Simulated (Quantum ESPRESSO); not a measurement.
# Magnetic state of KMnAs from several starts, part 2 of 2

A self-consistent run ends on one state, which hangs on the start. Several orders of KMnAs are started in Quantum ESPRESSO and their energies compared.

Quantum ESPRESSO 7.5; PBE; plane waves with GBRV 1.5 PBE potentials, no spin-orbit coupling.

So far, absolute magnetization (μB): step 2 (run 1, typed as ferro ++) 8.54; step 3 (start 2: antiferro +−) 8.36.

### Step 4. Run 3, typed as antiferro q=(0,1/2,0) +−+−

This order needs a doubled cell of 12 atoms. The wavevector q is in fractions of the reciprocal vectors of the crystal's primitive cell, as the cells of these inputs are built from it; moments change sign between cells as cos(2π q·R).

pw.in reads:

```
&CONTROL
  calculation = 'scf'
  prefix = 'pwscf'
  outdir = './tmp'
  pseudo_dir = './pseudo'
  disk_io = 'nowf'
/
&SYSTEM
  ibrav = 0
  celldm(1) = 8
  nat = 12
  ntyp = 4
  ecutwfc = 40
  ecutrho = 280
  nbnd = 74
  occupations = 'smearing'
  smearing = 'fd'
  degauss = 0.00367493
  nspin = 2
  starting_magnetization(1) = 0
  starting_magnetization(2) = 0.2333
  starting_magnetization(3) = -0.2333
  starting_magnetization(4) = 0
/
&ELECTRONS
  conv_thr = 2.4d-08
  electron_maxstep = 150
  mixing_beta = 0.3
/
ATOMIC_SPECIES
K      39.0983 k_pbe_v1.4.uspp.F.UPF
Mn1    54.9380 mn_pbe_v1.5.uspp.F.UPF
Mn2    54.9380 mn_pbe_v1.5.uspp.F.UPF
As     74.9216 as_pbe_v1.uspp.F.UPF
CELL_PARAMETERS alat
   1.0327039104112    0.0000000000000    0.0000000000000
   0.0000000000000    2.0654078208223    0.0000000000000
   0.0000000000000    0.0000000000000    1.8837335668688
ATOMIC_POSITIONS crystal
K       0.5000000000    0.0000000000    0.6528580000
K       0.5000000000    0.5000000000    0.6528580000
K       0.0000000000    0.2500000000    0.3471420000
K       0.0000000000    0.7500000000    0.3471420000
Mn1     0.5000000000    0.2500000000    0.0000000000
Mn2     0.5000000000    0.7500000000    0.0000000000
Mn1     0.0000000000    0.0000000000    0.0000000000
Mn2     0.0000000000    0.5000000000    0.0000000000
As      0.5000000000    0.0000000000    0.1707350000
As      0.5000000000    0.5000000000    0.1707350000
As      0.0000000000    0.2500000000    0.8292650000
As      0.0000000000    0.7500000000    0.8292650000
K_POINTS automatic
8 4 4 0 0 0
```

The run is started by

```console
$ OMP_NUM_THREADS=1 mpirun -n 4 pw.x -nk 4 -in pw.in > pw.out
```

The log of the run:

```text
     [... lines left out ...]
Program PWSCF v.7.5 starts
     [... lines left out ...]
     number of atoms/cell      =           12
     [... lines left out ...]
     number of electrons       =       116.00
     number of Kohn-Sham states=           74
     kinetic-energy cutoff     =      40.0000  Ry
     charge density cutoff     =     280.0000  Ry
     scf convergence threshold =      2.4E-08
     [... lines left out ...]
      4 Sym. Ops., with inversion, found ( 2 have fractional translation)
     [... lines left out ...]
     number of k points=    50  Fermi-Dirac smearing, width (Ry)=  0.0037
     [... lines left out ...]
     iteration # 18     ecut=    40.00 Ry     beta= 0.30
     [... lines left out ...]
     Magnetic moment per site  (integrated on atomic sphere of radius R)
     atom   1 (R=0.331)  charge=  8.0643  magn= -0.0003
     atom   2 (R=0.331)  charge=  8.0643  magn=  0.0003
     atom   3 (R=0.331)  charge=  8.0643  magn= -0.0003
     atom   4 (R=0.331)  charge=  8.0643  magn=  0.0003
     atom   5 (R=0.251)  charge= 13.2656  magn=  3.7661
     atom   6 (R=0.251)  charge= 13.2656  magn= -3.7660
     atom   7 (R=0.251)  charge= 13.2656  magn=  3.7661
     atom   8 (R=0.251)  charge= 13.2656  magn= -3.7660
     atom   9 (R=0.251)  charge=  3.0261  magn=  0.0035
     atom  10 (R=0.251)  charge=  3.0261  magn= -0.0035
     atom  11 (R=0.251)  charge=  3.0261  magn=  0.0035
     atom  12 (R=0.251)  charge=  3.0261  magn= -0.0035
     [... lines left out ...]
     the Fermi energy is     7.3990 ev
!    total energy              =   -1234.16671590 Ry
     estimated scf accuracy    <          7.7E-09 Ry
     smearing contrib. (-TS)   =      -0.00162733 Ry
     [... lines left out ...]
     total magnetization       =     0.00 Bohr mag/cell
     absolute magnetization    =    17.14 Bohr mag/cell
     convergence has been achieved in  18 iterations
```

Run time: 14 min. Hardware: 4 MPI ranks of Arm Neoverse V1, shared host; peak memory 2.2 GiB; 58 min of CPU time.

Spin moment in the atom's sphere by atom:

```tsv
atom	spin moment in the atom's sphere (μB)
K1	0.00
K2	0.00
K3	0.00
K4	0.00
Mn5	3.77
Mn6	-3.77
Mn7	3.77
Mn8	-3.77
As9	0.00
As10	0.00
As11	0.00
As12	0.00
```

Read from the output:

| Item | Value |
| --- | --- |
| smearing term TS | 0.02214 eV |
| magnetization | 0 μB |
| absolute magnetization | 17.14 μB |
| final state | antiferromagnetic |

### Step 5. Start 4: antiferro q=(1/2,1/2,0) +−+−

This order needs a doubled cell of 12 atoms.

pw.in reads:

```
&CONTROL
  calculation = 'scf'
  prefix = 'pwscf'
  outdir = './tmp'
  pseudo_dir = './pseudo'
  disk_io = 'nowf'
/
&SYSTEM
  ibrav = 0
  celldm(1) = 8
  nat = 12
  ntyp = 4
  ecutwfc = 40
  ecutrho = 280
  nbnd = 74
  occupations = 'smearing'
  smearing = 'fd'
  degauss = 0.00367493
  nspin = 2
  starting_magnetization(1) = 0
  starting_magnetization(2) = 0.2333
  starting_magnetization(3) = -0.2333
  starting_magnetization(4) = 0
/
&ELECTRONS
  conv_thr = 2.4d-08
  electron_maxstep = 150
  mixing_beta = 0.3
/
ATOMIC_SPECIES
K      39.0983 k_pbe_v1.4.uspp.F.UPF
Mn1    54.9380 mn_pbe_v1.5.uspp.F.UPF
Mn2    54.9380 mn_pbe_v1.5.uspp.F.UPF
As     74.9216 as_pbe_v1.uspp.F.UPF
CELL_PARAMETERS alat
   2.0654078208223    0.0000000000000    0.0000000000000
   1.0327039104112    1.0327039104112    0.0000000000000
   0.0000000000000    0.0000000000000    1.8837335668688
ATOMIC_POSITIONS crystal
K       0.2500000000    0.0000000000    0.6528580000
K       0.7500000000    0.0000000000    0.6528580000
K       0.7500000000    0.5000000000    0.3471420000
K       0.2500000000    0.5000000000    0.3471420000
Mn1     0.0000000000    0.5000000000    0.0000000000
Mn2     0.5000000000    0.5000000000    0.0000000000
Mn1     0.0000000000    0.0000000000    0.0000000000
Mn2     0.5000000000    0.0000000000    0.0000000000
As      0.2500000000    0.0000000000    0.1707350000
As      0.7500000000    0.0000000000    0.1707350000
As      0.7500000000    0.5000000000    0.8292650000
As      0.2500000000    0.5000000000    0.8292650000
K_POINTS automatic
4 8 4 0 0 0
```

The log of the run:

```text
     [... lines left out ...]
Program PWSCF v.7.5 starts
     [... lines left out ...]
     number of atoms/cell      =           12
     [... lines left out ...]
     number of electrons       =       116.00
     number of Kohn-Sham states=           74
     kinetic-energy cutoff     =      40.0000  Ry
     charge density cutoff     =     280.0000  Ry
     scf convergence threshold =      2.4E-08
     [... lines left out ...]
      8 Sym. Ops., with inversion, found ( 4 have fractional translation)
     [... lines left out ...]
     number of k points=    39  Fermi-Dirac smearing, width (Ry)=  0.0037
     [... lines left out ...]
     iteration # 16     ecut=    40.00 Ry     beta= 0.30
     [... lines left out ...]
     Magnetic moment per site  (integrated on atomic sphere of radius R)
     atom   1 (R=0.331)  charge=  8.0633  magn= -0.0000
     atom   2 (R=0.331)  charge=  8.0633  magn= -0.0000
     atom   3 (R=0.331)  charge=  8.0633  magn= -0.0000
     atom   4 (R=0.331)  charge=  8.0633  magn= -0.0000
     atom   5 (R=0.251)  charge= 13.2708  magn=  3.7265
     atom   6 (R=0.251)  charge= 13.2708  magn= -3.7265
     atom   7 (R=0.251)  charge= 13.2708  magn=  3.7265
     atom   8 (R=0.251)  charge= 13.2708  magn= -3.7265
     atom   9 (R=0.251)  charge=  3.0263  magn= -0.0000
     atom  10 (R=0.251)  charge=  3.0263  magn= -0.0000
     atom  11 (R=0.251)  charge=  3.0263  magn= -0.0000
     atom  12 (R=0.251)  charge=  3.0263  magn= -0.0000
     [... lines left out ...]
     the Fermi energy is     7.3347 ev
!    total energy              =   -1234.18669659 Ry
     estimated scf accuracy    <       0.00000002 Ry
     smearing contrib. (-TS)   =      -0.00003314 Ry
     [... lines left out ...]
     total magnetization       =    -0.00 Bohr mag/cell
     absolute magnetization    =    16.66 Bohr mag/cell
     convergence has been achieved in  16 iterations
```

It took 11 min on 4 MPI ranks; peak memory 2.1 GiB.

This step gave:

```
smearing term TS       : 4.51e-4 eV
magnetization          : 0 μB
absolute magnetization : 16.66 μB
final state            : antiferromagnetic
largest moment         : 3.727 μB
```

### Step 6. Run 5, typed as no spin polarisation

pw.in reads:

```
&CONTROL
  calculation = 'scf'
  prefix = 'pwscf'
  outdir = './tmp'
  pseudo_dir = './pseudo'
  disk_io = 'nowf'
/
&SYSTEM
  ibrav = 0
  celldm(1) = 8
  nat = 6
  ntyp = 3
  ecutwfc = 40
  ecutrho = 280
  nbnd = 39
  occupations = 'smearing'
  smearing = 'fd'
  degauss = 0.00367493
/
&ELECTRONS
  conv_thr = 1.2d-08
  electron_maxstep = 150
  mixing_beta = 0.3
/
ATOMIC_SPECIES
K      39.0983 k_pbe_v1.4.uspp.F.UPF
Mn     54.9380 mn_pbe_v1.5.uspp.F.UPF
As     74.9216 as_pbe_v1.uspp.F.UPF
CELL_PARAMETERS alat
   1.0327039104112    0.0000000000000    0.0000000000000
   0.0000000000000    1.0327039104112    0.0000000000000
   0.0000000000000    0.0000000000000    1.8837335668688
ATOMIC_POSITIONS crystal
K       0.5000000000    0.0000000000    0.6528580000
K       0.0000000000    0.5000000000    0.3471420000
Mn      0.5000000000    0.5000000000    0.0000000000
Mn      0.0000000000    0.0000000000    0.0000000000
As      0.5000000000    0.0000000000    0.1707350000
As      0.0000000000    0.5000000000    0.8292650000
K_POINTS automatic
8 8 4 0 0 0
```

The log of the run:

```text
     [... lines left out ...]
Program PWSCF v.7.5 starts
     [... lines left out ...]
     number of atoms/cell      =            6
     [... lines left out ...]
     number of electrons       =        58.00
     number of Kohn-Sham states=           39
     kinetic-energy cutoff     =      40.0000  Ry
     charge density cutoff     =     280.0000  Ry
     scf convergence threshold =      1.2E-08
     [... lines left out ...]
     16 Sym. Ops., with inversion, found ( 8 have fractional translation)
     [... lines left out ...]
     number of k points=    45  Fermi-Dirac smearing, width (Ry)=  0.0037
     [... lines left out ...]
     iteration # 18     ecut=    40.00 Ry     beta= 0.30
     [... lines left out ...]
     the Fermi energy is     7.0651 ev
!    total energy              =    -616.91320033 Ry
     estimated scf accuracy    <          6.1E-09 Ry
     smearing contrib. (-TS)   =      -0.00763872 Ry
     [... lines left out ...]
     convergence has been achieved in  18 iterations
```

Run time: 86 s. Hardware: 4 MPI ranks; peak memory 0.69 GiB.

This step gave:

```
smearing term TS : 0.1039 eV
final state      : non-magnetic (no spin polarisation)
```

### Step 7. Energies of the orders

An order is kept where moments of 0.15 μB or more survive with the typed signs; meshes match where a doubled cell samples the same k points as the first cell.

Orders:

```tsv
start	final state	typed order kept	energy over the lowest (meV a seeded atom)	largest site moment (μB)	net moment (μB a cell of the first run)	mesh matched	CPU time (s)
ferro ++	ferromagnetic	yes	429.2	3.671	8.206	yes	637
antiferro +-	antiferromagnetic	yes	0	3.71	0	yes	677
antiferro q=(0,1/2,0) +-+-	antiferromagnetic	yes	199	3.766	0	yes	3471
antiferro q=(1/2,1/2,0) +-+-	antiferromagnetic	yes	131.1	3.727	0	yes	2685
no spin polarisation	non-magnetic	-	1357	0	0	yes	345.6
```

### Step 8. What came out

```json
{
 "lowest state found": "antiferromagnetic (from antiferro +-)",
 "largest site moment": "3.71 μB",
 "next state with moments": "antiferromagnetic, 131 meV a seeded atom higher",
 "state without moments": "1357 meV a seeded atom higher"
}
```

In words: This is the lowest of 5 collinear or spinless starts, no proof of the ground state.

[Logs and program files are shortened in this print: banners, set-up blocks, solver, clock and traceback lines can be left out without a mark of their own.]

[Logs are printed without paths, hosts, clocks, repeated set-up lines and the standing remarks that a program may print on its own settings, such as how far it seeks lower states.]

[Hosts, paths, dates, database ids (printed as entryN), source tags and the programs' standing remarks are cut or masked in the printed files.]

[Where a cell is said to come from a database of computed structures, the database is the Materials Project.]
